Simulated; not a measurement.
# Meshes and cutoff for the phonons of MgO (P6_3mc), part 4 of 4

Aim: how dense must the meshes and how high the cutoff be for the phonons of MgO (P6_3mc)?

DFT PBEsol, scalar-relativistic, plane waves, PAW; PAW set soft_1.

So far. Step 8 (Another k mesh, k-mesh 8×8×6, q mesh 2×2×2): The highest optical mode at the zone centre (no LO-TO term) is 519.7 cm⁻¹, -0.0 cm⁻¹ against the base run. The relaxed cell has a = 3.303, c = 5.020 Å (conventional setting).

### Step 11. Another cutoff, cutoff 290 eV, k-mesh 10×10×6

The cutoff is set to 290 eV on a small fixed q mesh.

File input.yaml:

```yaml
crystal:
  lattice:
    - [3.3032685815, 0.0, 0.0]
    - [-1.6516342908, 2.8607145071, 0.0]
    - [0.0, 0.0, 5.0201178045]
  atoms:
    - { symbol: Mg, position: [0.3333333333, 0.6666666667, 0.0037098154] }
    - { symbol: Mg, position: [0.6666666667, 0.3333333333, 0.5037098154] }
    - { symbol: O, position: [0.3333333333, 0.6666666667, 0.4008901846] }
    - { symbol: O, position: [0.6666666667, 0.3333333333, 0.9008901846] }
kpoints:
  mp_grid: { grid: [10, 10, 6] }
hamiltonian:
  xc: pbesol
  pseudopotentials: { kind: paw, paw: { folder: soft_1 }, xc_functional: pbe }
scf:
  occupations: { method: fixed }
output:
  eigenvalues: true
phonons:
  method: dfpt
  qmesh: [2, 2, 2]
  temperatures: { t_max: 1000, t_step: 50 }
  qpath:
    path:
      - [[0.0, 0.0, 0.0], [0.5, 0.0, 0.0], [0.33333333, 0.33333333, 0.0], [0.0, 0.0, 0.0], [0.0, 0.0, 0.5], [0.5, 0.0, 0.5], [0.33333333, 0.33333333, 0.5], [0.0, 0.0, 0.5]]
      - [[0.5, 0.0, 0.5], [0.5, 0.0, 0.0]]
      - [[0.33333333, 0.33333333, 0.5], [0.33333333, 0.33333333, 0.0]]
    npoints: 10
basis:
  ecutwfc: 290
```

Command:

```
> dft run input.yaml --threads 4 --pin off --max-ram 16384MiB --backend cpu --events-out ev --progress --plain --runs-dir out
```

Numbers of over 12 decimals in the logs are rounded to 6 here.

Output:

```text
[...]
Crystal: 4 atoms, lattice volume = 47.439 Å³
Basis set: ecut = 290 eV, 535 PW (Γ), exchange–correlation on 40×40×60 points (8 copies of the dense FFT grid, shifted against one another)
Bands: 20, of which v1, the nominal top of the filled ones, is band 16 counted from 1 (15 counted from 0)
Symmetry: 12 space group operations
k-points: 56 of 600 (time reversal used)
[...]
SCF iter   1: F=—  HF=-4950.596785 eV  |F-HF|=—  |Δ(HF+E_count)|=         —  Δρ=7.01e-2  dr2=1.62e0  ethr=3.10e-3  ⟨swp⟩=4.5  Hψ=4975  notcnv=0  defer=88
[...]
SCF iter  10: F=-4950.258425 eV  HF=-4950.258425 eV  |F-HF|=1.82e-12  |Δ(HF+E_count)|=  6.00e-11  Δρ=7.31e-8  dr2=2.20e-12  ethr=1.00e-12  ⟨swp⟩=6.1  Hψ=5826  notcnv=0
SCF 1 converged in 10 iterations: F = -4950.258425 eV  dr2 = 2.20e-12
[...]
k-points: 172 of 600 (irreducible under 2 space group operations, time reversal used)
[...]
SCF iter   1: F=—  HF=-4950.258425 eV  |F-HF|=—  |Δ(HF+E_count)|=         —  Δρ=2.64e-7  dr2=1.32e-11  ethr=4.52e-8  ⟨swp⟩=3.1  Hψ=24056  notcnv=0  defer=344
eigensolver tolerance schedule: the retry pair's looser diagonalisation over-reported the residual by 1095324.51 of it (diagonalisation noise at an unbounded share of the residual, at the tolerance the schedule requests for it); recorded, not acted on — ethr = c·dr2/N_el stays at c = 1.0e-1
[...]
SCF iter   2: F=—  HF=-4950.258425 eV  |F-HF|=—  |Δ(HF+E_count)|=   4.08e-9  Δρ=1.85e-7  dr2=5.94e-12  ethr=1.00e-12  ⟨swp⟩=6.0  Hψ=13846  notcnv=0
SCF iter   3: F=-4950.258425 eV  HF=-4950.258425 eV  |F-HF|=9.09e-13  |Δ(HF+E_count)|=  4.55e-12  Δρ=1.16e-7  dr2=2.37e-12  ethr=1.00e-12  ⟨swp⟩=1.0  Hψ=7568  notcnv=0
SCF 2 converged in 3 iterations: F = -4950.258425 eV  dr2 = 2.37e-12
[...]
SCF converged after 10 iterations
Free energy (F): -4950.258425 eV
[...]
Internal energy: -4950.258425 eV  (E = F + TS)
E sigma→0 (E₀):  -4950.258425 eV
Fermi energy:    4.799060 eV
[...]
--- Band table (eV; the first three rows and the last of 56) ---
  k-point 0: bands = [... 12 lower, 4.0841, 4.4303, 4.4303, 4.7991, 8.1406, 13.1958, 14.9703, 18.8616]
  k-point 1: bands = [... 12 lower, 4.1003, 4.3845, 4.3845, 4.4010, 8.5865, 12.7032, 15.4892, 18.8753]
  k-point 2: bands = [... 12 lower, 4.1629, 4.1629, 4.3336, 4.3336, 9.5597, 11.7488, 16.5444, 19.0011]
  k-point 55: bands = [... 12 lower, 2.8530, 2.8530, 4.4368, 4.4368, 13.0337, 13.0337, 14.7427, 14.7427]
[...]
ASR residual: 6.394e-4 → 0.000e0 eV/Å²; symmetrization residual: 6.385e-6 eV/Å²
  ASR residual per site (eV/Å²): 6.39e-4 6.39e-4 6.94e-5 6.94e-5
[...]
ε∞ (high-frequency dielectric tensor):
        3.030686     0.000000     0.000000
        0.000000     3.030686    -0.000000
        0.000000     0.000000     3.145098
[...]
Born effective charges Z* (e; rows j = field, columns β = displacement):
    site 0:
         1.79836    0.00000    0.00000
         0.00000    1.79836    0.00000
        -0.00000   -0.00000    1.90462
    site 1:
         1.79836    0.00000   -0.00000
         0.00000    1.79836   -0.00000
         0.00000    0.00000    1.90462
    site 2:
        -1.79836   -0.00000    0.00000
        -0.00000   -1.79836   -0.00000
        -0.00000    0.00000   -1.90462
    site 3:
        -1.79836   -0.00000    0.00000
        -0.00000   -1.79836    0.00000
         0.00000    0.00000   -1.90462
  Z* charge neutrality: 4.552e-5 e pre-enforcement
[...]
optical modes at Γ without the LO–TO term, one row a degenerate level:
      ω (cm⁻¹)  modes    IR ((D/Å)²/amu)
        194.29      2             0.0000
        428.12      1            17.3488
        429.56      1             0.0000
        512.90      2            30.9338
        513.01      2             0.0000
        527.16      1             0.0000
  optical modes at Γ + LO–TO along q̂ = [1.0000, 0.0000, 0.0000]:
      ω (cm⁻¹)  modes    IR ((D/Å)²/amu)
        194.29      2             0.0000
        428.12      1            17.3488
        429.56      1             0.0000
        512.90      1            15.4669
        513.01      2             0.0000
        527.16      1             0.0000
        701.80      1            15.4669
  optical modes at Γ + LO–TO along q̂ = [0.0000, 1.0000, 0.0000]:
      ω (cm⁻¹)  modes    IR ((D/Å)²/amu)
        194.29      2             0.0000
        428.12      1            17.3488
        429.56      1             0.0000
        512.90      1            15.4669
        513.01      2             0.0000
        527.16      1             0.0000
        701.80      1            15.4669
  optical modes at Γ + LO–TO along q̂ = [0.0000, 0.0000, 1.0000]:
      ω (cm⁻¹)  modes    IR ((D/Å)²/amu)
        194.29      2             0.0000
        429.56      1             0.0000
        512.90      2            30.9338
        513.01      2             0.0000
        527.16      1             0.0000
        656.73      1            17.3488
--- Phonons (arbitrary-q DFPT): 4 irreducible q on the 2×2×2 mesh ---
[...]
interpolated dispersion: 94 rows × 12 modes
[...]
```

Wall time 51 s (4 threads of Arm Neoverse V1, shared host); peak memory 0.61 GiB.

The run finished; it serves as a test, and its numbers are not taken as the result.

### Step 12. Another cutoff, cutoff 360 eV, k-mesh 10×10×6

The cutoff is set to 360 eV on a small fixed q mesh.

Edit input.yaml of step 11 so:

```diff
@@ -30,2 +30,2 @@
 basis:
-  ecutwfc: 290
+  ecutwfc: 360
```

Output:

```text
[...]
Crystal: 4 atoms, lattice volume = 47.439 Å³
Basis set: ecut = 360 eV, 735 PW (Γ), exchange–correlation on 48×48×64 points (8 copies of the dense FFT grid, shifted against one another)
Bands: 20, of which v1, the nominal top of the filled ones, is band 16 counted from 1 (15 counted from 0)
Symmetry: 12 space group operations
k-points: 56 of 600 (time reversal used)
[...]
ω (cm⁻¹)  modes    IR ((D/Å)²/amu)
[...]
optical modes at Γ + LO–TO along q̂ = [0.0000, 0.0000, 1.0000]:
      ω (cm⁻¹)  modes    IR ((D/Å)²/amu)
[...]
516.79      1             0.0000
        517.16      2             0.0000
        520.14      2            30.9129
        659.60      1            17.3515
--- Phonons (arbitrary-q DFPT): 4 irreducible q on the 2×2×2 mesh ---
[...]
interpolated dispersion: 94 rows × 12 modes
[...]
[key lines of the parts left out:]
SCF converged after 10 iterations
Free energy (F): -4951.196537 eV
Fermi energy:    4.807979 eV
```

It took 71 s on 4 threads; peak memory 0.73 GiB; 4.6 min of CPU time.

Frequencies (cm⁻¹) solved at each irreducible wavevector; negative means imaginary. Frequencies by wavevector, by row:

| q in reciprocal lattice units | star | mode 1 | mode 2 | mode 3 | mode 4 | mode 10 | mode 11 | mode 12 |
| --- | --- | --- | --- | --- | --- | --- | --- | --- |
| 0 0 0 | 1 | 0 | 0 | 0 | 190.5 | 517.2 | 520.1 | 520.1 |
| 0 0 -0.5 | 1 | 136.8 | 136.8 | 136.8 | 136.8 | 518.4 | 617.6 | 617.6 |
| 0 -0.5 0 | 3 | 142.9 | 233.9 | 272.9 | 327.9 | 524 | 541.6 | 556.4 |
| 0 -0.5 -0.5 | 3 | 166.3 | 166.3 | 221.5 | 221.5 | 518 | 537.1 | 537.1 |

The highest optical mode at the zone centre (no LO-TO term) is 520.1 cm⁻¹, +0.4 cm⁻¹ against the base run.

### Step 13. Another cutoff, cutoff 550 eV, k-mesh 10×10×6

The cutoff is set to 550 eV on a small fixed q mesh.

Edit input.yaml of step 12 so:

```diff
@@ -30,2 +30,2 @@
 basis:
-  ecutwfc: 360
+  ecutwfc: 550
```

Output:

```text
[...]
Crystal: 4 atoms, lattice volume = 47.439 Å³
Basis set: ecut = 550 eV, 1411 PW (Γ), exchange–correlation on 54×54×80 points (8 copies of the dense FFT grid, shifted against one another)
Bands: 20, of which v1, the nominal top of the filled ones, is band 16 counted from 1 (15 counted from 0)
Symmetry: 12 space group operations
k-points: 56 of 600 (time reversal used)
[...]
ω (cm⁻¹)  modes    IR ((D/Å)²/amu)
[...]
optical modes at Γ + LO–TO along q̂ = [0.0000, 0.0000, 1.0000]:
      ω (cm⁻¹)  modes    IR ((D/Å)²/amu)
[...]
516.67      2             0.0000
        517.16      1             0.0000
        519.54      2            30.9099
        659.15      1            17.3497
--- Phonons (arbitrary-q DFPT): 4 irreducible q on the 2×2×2 mesh ---
[...]
interpolated dispersion: 94 rows × 12 modes
[...]
[key lines of the parts left out:]
SCF converged after 10 iterations
Free energy (F): -4951.289266 eV
Fermi energy:    4.805271 eV
```

Wall time 2.3 min (4 threads); peak memory 1.1 GiB; 9 min of CPU time.

The highest optical mode at the zone centre (no LO-TO term) is 519.5 cm⁻¹, -0.2 cm⁻¹ against the base run.

### Step 14. Summary of results

```
highest optical mode at the zone centre (no LO-TO term), k-mesh 4×4×2  : 520 cm⁻¹
highest optical mode at the zone centre (no LO-TO term), k-mesh 4×4×4  : 520 cm⁻¹
highest optical mode at the zone centre (no LO-TO term), k-mesh 6×6×4  : 520 cm⁻¹
highest optical mode at the zone centre (no LO-TO term), k-mesh 8×8×6  : 520 cm⁻¹
highest optical mode at the zone centre (no LO-TO term), cutoff 170 eV : 697 cm⁻¹
highest optical mode at the zone centre (no LO-TO term), cutoff 230 eV : 478 cm⁻¹
highest optical mode at the zone centre (no LO-TO term), cutoff 290 eV : 527 cm⁻¹
highest optical mode at the zone centre (no LO-TO term), cutoff 360 eV : 520 cm⁻¹
highest optical mode at the zone centre (no LO-TO term), cutoff 550 eV : 520 cm⁻¹
```

Over the whole k mesh series, coarse runs included, the lowest mode on the q mesh (acoustic modes at Γ apart) runs from 137.0 to 137.3 cm⁻¹; from 4×4×2 on all solved modes stay within 0.8 cm⁻¹ of the finest run (8×8×6), against a tolerance of 6.2. Over the whole cutoff series, coarse runs included, the lowest mode on the q mesh (acoustic modes at Γ apart) runs from -24.8 to 139.5 cm⁻¹; from 360 eV on all solved modes stay within 0.9 cm⁻¹ of the finest run (550 eV), against a tolerance of 6.2. All runs share the cell relaxed at the base settings, which is not exactly at rest under another k mesh or cutoff. The program warns that the interpolation holds no quadrupole term, so branches close to Γ can be off in this crystal. The PAW files were made for PBE and serve the other functionals too. These are harmonic frequencies at zero temperature: anharmonic shifts, linewidths and thermal expansion are left out.

[Logs are printed without paths, hosts, clocks, repeated set-up lines and the standing remarks that a program may print on its own settings, such as how far it seeks lower states.]

[Hosts, paths, dates, database ids (printed as entryN), source tags and the programs' standing remarks are cut or masked in the printed files.]
